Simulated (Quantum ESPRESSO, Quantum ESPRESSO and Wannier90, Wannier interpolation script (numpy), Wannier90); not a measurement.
## Cs: Hall response under strain

Aim: follow the Hall conductivities of Cs as the cell is strained.

Method: PBE, plane waves, spinors with spin–orbit coupling; Wannier interpolation, in Quantum ESPRESSO and Wannier90.

Most raw output is cut from this account.

## (1) Set-up

It takes space group Im-3m (No. 229, cubic). Conventional cell: a = 6.067 Å, b = 6.067 Å, c = 6.067 Å, α = 90.00°, β = 90.00°, γ = 90.00°.

As a file:

```cif
data_structure
_symmetry_space_group_name_H-M 'Im-3m'
_symmetry_Int_Tables_number 229
_cell_length_a 6.0670
_cell_length_b 6.0670
_cell_length_c 6.0670
_cell_angle_alpha 90.000
_cell_angle_beta 90.000
_cell_angle_gamma 90.000
_cell_volume 223.32
loop_
_atom_site_label
_atom_site_type_symbol
_atom_site_symmetry_multiplicity
_atom_site_Wyckoff_symbol
_atom_site_fract_x
_atom_site_fract_y
_atom_site_fract_z
_atom_site_occupancy
Cs1 Cs 2 a 0.00000 0.00000 0.00000 1
```

The cell is taken from the Crystallography Open Database. 

## (2) SCF on spinors, Quantum ESPRESSO

A spin Hall current needs spin–orbit coupling here, so the states are spinors from the start. The run fixes the density and the energy scale for the windows of the Wannier step.

The input, scf.in:

```
&control
  calculation = 'scf', prefix = 'w', outdir = './tmp', pseudo_dir = './pseudo'
/
&system
  ibrav = 0, nat = 1, ntyp = 1
  ecutwfc = 43
  occupations = 'smearing', smearing = 'fd', degauss = 0.003675
  nbnd = 19
  noncolin = .true., lspinorb = .true.
/
&electrons
  conv_thr = 1e-09, mixing_beta = 0.4, mixing_mode = 'plain', electron_maxstep = 100
/
CELL_PARAMETERS angstrom
 -3.03350000 3.03350000 3.03350000
 3.03350000 -3.03350000 3.03350000
 3.03350000 3.03350000 -3.03350000
ATOMIC_SPECIES
 Cs 1.0 Cs.upf
ATOMIC_POSITIONS crystal
 Cs 0.00000000 0.00000000 0.00000000
K_POINTS automatic
 5 5 5 0 0 0
```

Started as:

```bash
> OMP_NUM_THREADS=1 mpirun -n 4 pw.x -nk 4 -in scf.in > scf.out
```

Elapsed: 9.3 s, on 4 MPI ranks of Arm Neoverse V2, shared host.

Numbers from this step:

```
Fermi energy : 2.428 eV
```

The run, held to time reversal, converged; its Fermi energy lies at 2.43 eV on this program's zero.

## (3) Non-self-consistent run

This interface needs every point of a uniform mesh, without symmetry, and many empty states for the outer window.

The input, nscf.in:

```
&control
  calculation = 'nscf', prefix = 'w', outdir = './tmp', pseudo_dir = './pseudo', verbosity = 'low'
/
&system
  ibrav = 0, nat = 1, ntyp = 1
  ecutwfc = 43
  occupations = 'smearing', smearing = 'fd', degauss = 0.003675
  nbnd = 26
  noncolin = .true., lspinorb = .true.
  nosym = .true., noinv = .true.
/
&electrons
  conv_thr = 1e-09, mixing_beta = 0.4, mixing_mode = 'plain', electron_maxstep = 100, diago_full_acc = .true.
/
CELL_PARAMETERS angstrom
 -3.03350000 3.03350000 3.03350000
 3.03350000 -3.03350000 3.03350000
 3.03350000 3.03350000 -3.03350000
ATOMIC_SPECIES
 Cs 1.0 Cs.upf
ATOMIC_POSITIONS crystal
 Cs 0.00000000 0.00000000 0.00000000
K_POINTS crystal
27
 0.0000000000 0.0000000000 0.0000000000 0.03703704
 0.0000000000 0.0000000000 0.3333333333 0.03703704
 0.0000000000 0.0000000000 0.6666666667 0.03703704
 ... (the rest of the uniform mesh)
```

Started as:

```bash
> OMP_NUM_THREADS=1 mpirun -n 4 pw.x -nk 4 -in nscf.in > nscf.out
```

Run time: 43 s. Hardware: 4 MPI ranks.

## (4) Overlaps, projections and spin matrices

Overlaps between neighbouring points give spreads and the position operator; the spin matrices serve the spin current.

The input, pw2wan.in:

```
&inputpp
  outdir = './tmp', prefix = 'w', seedname = 'w'
  write_mmn = .true., write_amn = .true., write_spn = .true., spn_formatted = .true.
/
```

Started as:

```bash
> OMP_NUM_THREADS=1 mpirun -n 4 pw2wannier90.x -in pw2wan.in > pw2wannier90.out
```

It took 5.3 s on 4 MPI ranks.

## (5) Wannier90

The subspace is chosen for smoothness across the zone with the frozen states kept; with no localisation steps the functions are the projections of the trial orbitals on that subspace.

The input, w.win:

```
num_wann = 8
num_bands = 18
exclude_bands = 1-8
dis_win_max = 7.67
dis_froz_max = 4.77
dis_num_iter = 100
dis_conv_tol = 1e-7
dis_mix_ratio = 0.8
num_iter = 0
conv_tol = 1e-6
conv_window = 4
num_print_cycles = 50
guiding_centres = true
spinors = true
spn_formatted = true
write_u_matrices = true
begin projections
f=0.000000,0.000000,0.000000:s;p
end projections
begin unit_cell_cart
ang
 -3.03350000 3.03350000 3.03350000
 3.03350000 -3.03350000 3.03350000
 3.03350000 3.03350000 -3.03350000
end unit_cell_cart
begin atoms_frac
Cs 0.00000000 0.00000000 0.00000000
end atoms_frac
mp_grid = 3 3 3
begin kpoints
 0.0000000000 0.0000000000 0.0000000000
 0.0000000000 0.0000000000 0.3333333333
 0.0000000000 0.0000000000 0.6666666667
 ... (the rest of the uniform mesh)
end kpoints
```

Started as:

```bash
> OMP_NUM_THREADS=1 mpirun -n 4 wannier90.x w > wannier90.out
```

Wannier90's subspace iteration was stopped at its cap, which is common practice; the check of the interpolation is the first test of the model.

Read from the output:

```yaml
gauge_invariant_spread: 33.20 Å²
diagonal_spread: 99.33 Å²
off_diagonal_spread: 47.23 Å²
total_spread: 179.8 Å²
```

Interpolated by postw90 (geninterp) along a path through the zone, the model misses the run's bands near the Fermi energy by 273 meV r.m.s. (1044 meV at most).

## (6) Sums over the zone

Now the model is summed over the zone. Several meshes show the convergence; the finer ones use the symmetry of the state to skip equivalent points.

A script takes Wannier90's subspace and gauge as they are, with no iterations of its own, and reads the exact spin matrices. Pairs of states closer than 0.02 eV are damped in the spin and orbital sums (the key broadening serves the optics alone). Meshes are rounded to multiples of the Wannier mesh, and the results are averaged over the point group, which imposes its zeros and equalities. The key l_leaves_out drops the listed p shells from the orbital operator. 

The input, berry.in:

```
seed = w
model = wannier90
reduce_mesh = true
fermi_energy = 2.42779
temperature = 300
threads = 4
electrons = 1
meshes = 24 24 24  48 48 48  72 72 72
outer_window = 0.47 7.67
frozen_window = 0.47 4.77
l_leaves_out = 2  # p shells of the metals
broadening = 0.2
```

Started as:

```bash
> python berry.py berry.in
```

The job ended after 1.9 s (4 threads; peak memory 0.09 GiB).

The model misses the run's bands near the Fermi energy by more than 50 meV r.m.s. or 400 meV, so its sums are not taken as properties.

Read from the output:

```yaml
least_singular_value_of_the_projections: 9.80e-11
miss_along_the_path_near_the_fermi_energy_r_m_s: 0.273 eV
miss_along_the_path_near_the_fermi_energy_largest: 1.044 eV
```

## (7) SCF on spinors, Quantum ESPRESSO

The cell is changed (volume strain +0.060, counted from the unstrained cell), and the chain is run anew.

The cell differs from the one that the last finished run ended in (a 5.254 → 5.357 Å, b 5.254 → 5.357 Å, c 5.254 → 5.357 Å).

Edit scf.in of step 2 so:

```diff
@@ -14,5 +14,5 @@
 CELL_PARAMETERS angstrom
- -3.03350000 3.03350000 3.03350000
- 3.03350000 -3.03350000 3.03350000
- 3.03350000 3.03350000 -3.03350000
+ -3.09299550 3.09299550 3.09299550
+ 3.09299550 -3.09299550 3.09299550
+ 3.09299550 3.09299550 -3.09299550
 ATOMIC_SPECIES
```

Started as:

```bash
> OMP_NUM_THREADS=1 mpirun -n 4 pw.x -nk 4 -in scf.in > scf.out
```

Elapsed: 9.6 s, on 4 MPI ranks; 38 s of CPU time.

This step gave:

```yaml
fermi_energy: 2.172 eV
```

The run, held to time reversal, converged; its Fermi energy lies at 2.17 eV on this program's zero.

## (8) Wannier90

Wannier90 is run for this member, with no localisation steps.

Edit w.win of step 5 so:

```diff
@@ -3,4 +3,4 @@
 exclude_bands = 1-8
-dis_win_max = 7.67
-dis_froz_max = 4.77
+dis_win_max = 7.31
+dis_froz_max = 4.45
 dis_num_iter = 100
@@ -21,5 +21,5 @@
 ang
- -3.03350000 3.03350000 3.03350000
- 3.03350000 -3.03350000 3.03350000
- 3.03350000 3.03350000 -3.03350000
+ -3.09299550 3.09299550 3.09299550
+ 3.09299550 -3.09299550 3.09299550
+ 3.09299550 3.09299550 -3.09299550
 end unit_cell_cart
```

Started as:

```bash
> OMP_NUM_THREADS=1 mpirun -n 4 wannier90.x w > wannier90.out
```

Wannier90's subspace iteration was stopped at its cap, which is common practice; the check of the interpolation is the first test of the model.

Read from the output:

- gauge-invariant spread: 34.57 Å²
- diagonal spread: 109.1 Å²
- off-diagonal spread: 49.06 Å²
- total spread: 192.7 Å²

Interpolated by postw90 (geninterp) along a path through the zone, the model misses the run's bands near the Fermi energy by 254 meV r.m.s. (912 meV at most).

## (9) Sums over the zone

The same sums are made on Wannier90's model.

The input, berry.in:

```
seed = w
model = wannier90
reduce_mesh = true
fermi_energy = 2.17162
temperature = 300
threads = 4
electrons = 1
meshes = 21 21 21  48 48 48  72 72 72
outer_window = 0.28 7.31
frozen_window = 0.28 4.45
l_leaves_out = 2  # p shells of the metals
broadening = 0.2
```

Started as:

```bash
> python berry.py berry.in
```

It took 1.8 s on 4 threads; peak memory 0.09 GiB.

The model misses the run's bands near the Fermi energy by more than 50 meV r.m.s. or 400 meV, so its sums are not taken as properties.

Read from the output:

```
least singular value of the projections            : 1.80e-10
miss along the path near the Fermi energy, r.m.s.  : 0.2541 eV
miss along the path near the Fermi energy, largest : 0.9121 eV
```

## (10) SCF on spinors, Quantum ESPRESSO

The cell is changed (volume strain -0.060, counted from the unstrained cell), and the chain is run anew.

The cell differs from the one that the last finished run ended in (a 5.357 → 5.147 Å, b 5.357 → 5.147 Å, c 5.357 → 5.147 Å).

Edit scf.in of step 7 so:

```diff
@@ -14,5 +14,5 @@
 CELL_PARAMETERS angstrom
- -3.09299550 3.09299550 3.09299550
- 3.09299550 -3.09299550 3.09299550
- 3.09299550 3.09299550 -3.09299550
+ -2.97157446 2.97157446 2.97157446
+ 2.97157446 -2.97157446 2.97157446
+ 2.97157446 2.97157446 -2.97157446
 ATOMIC_SPECIES
```

Started as:

```bash
> OMP_NUM_THREADS=1 mpirun -n 4 pw.x -nk 4 -in scf.in > scf.out
```

Run time: 9 s. Hardware: 4 MPI ranks.

Read from the output:

- Fermi energy: 2.718 eV

The run, held to time reversal, converged; its Fermi energy lies at 2.72 eV on this program's zero.

## (11) Wannier90

Edit w.win of step 8 so:

```diff
@@ -3,4 +3,4 @@
 exclude_bands = 1-8
-dis_win_max = 7.31
-dis_froz_max = 4.45
+dis_win_max = 8.07
+dis_froz_max = 5.14
 dis_num_iter = 100
@@ -21,5 +21,5 @@
 ang
- -3.09299550 3.09299550 3.09299550
- 3.09299550 -3.09299550 3.09299550
- 3.09299550 3.09299550 -3.09299550
+ -2.97157446 2.97157446 2.97157446
+ 2.97157446 -2.97157446 2.97157446
+ 2.97157446 2.97157446 -2.97157446
 end unit_cell_cart
```

Started as:

```bash
> OMP_NUM_THREADS=1 mpirun -n 4 wannier90.x w > wannier90.out
```

Wannier90's subspace iteration was stopped at its cap, which is common practice; the check of the interpolation is the first test of the model.

Numbers from this step:

* gauge-invariant spread: 32.09 Å²
* diagonal spread: 125.9 Å²
* off-diagonal spread: 46.56 Å²
* total spread: 204.5 Å²

Interpolated by postw90 (geninterp) along a path through the zone, the model misses the run's bands near the Fermi energy by 252 meV r.m.s. (910 meV at most).

## (12) Interpolation on dense meshes

The input, berry.in:

```
seed = w
model = wannier90
reduce_mesh = true
fermi_energy = 2.71765
temperature = 300
threads = 4
electrons = 1
meshes = 24 24 24  51 51 51  75 75 75
outer_window = 0.69 8.07
frozen_window = 0.69 5.14
l_leaves_out = 2  # p shells of the metals
broadening = 0.2
```

Started as:

```bash
> python berry.py berry.in
```

It took 2 s on 4 threads; peak memory 0.09 GiB.

The model misses the run's bands near the Fermi energy by more than 50 meV r.m.s. or 400 meV, so its sums are not taken as properties.

Read from the output:

```yaml
least_singular_value_of_the_projections: 1.30e-10
miss_along_the_path_near_the_fermi_energy_r_m_s: 0.2525 eV
miss_along_the_path_near_the_fermi_energy_largest: 0.9105 eV
```

## (13) Summary of results

| Property | Result |
| --- | --- |
| comparison | none obtained |

**Reading.** Fewer than two runs gave values that stand (unstrained: the model missed its limits, volume strain +0.060: the model missed its limits and volume strain -0.060: the model missed its limits), so the series gives no comparison.

[Logs and program files are shortened in this print: banners, set-up blocks, solver, clock and traceback lines can be left out without a mark of their own.]

[Logs are printed without paths, hosts, clocks, repeated set-up lines and the standing remarks that a program may print on its own settings, such as how far it seeks lower states.]

[Hosts, paths, dates, database ids (printed as entryN), source tags and the programs' standing remarks are cut or masked in the printed files.]

[Where a cell is said to come from a database of computed structures, the database is the Materials Project.]

[Lattice constants of own cells that a recipe calls measured were typed without a cited source.]

[This study's Quantum ESPRESSO runs used version 7.5.]
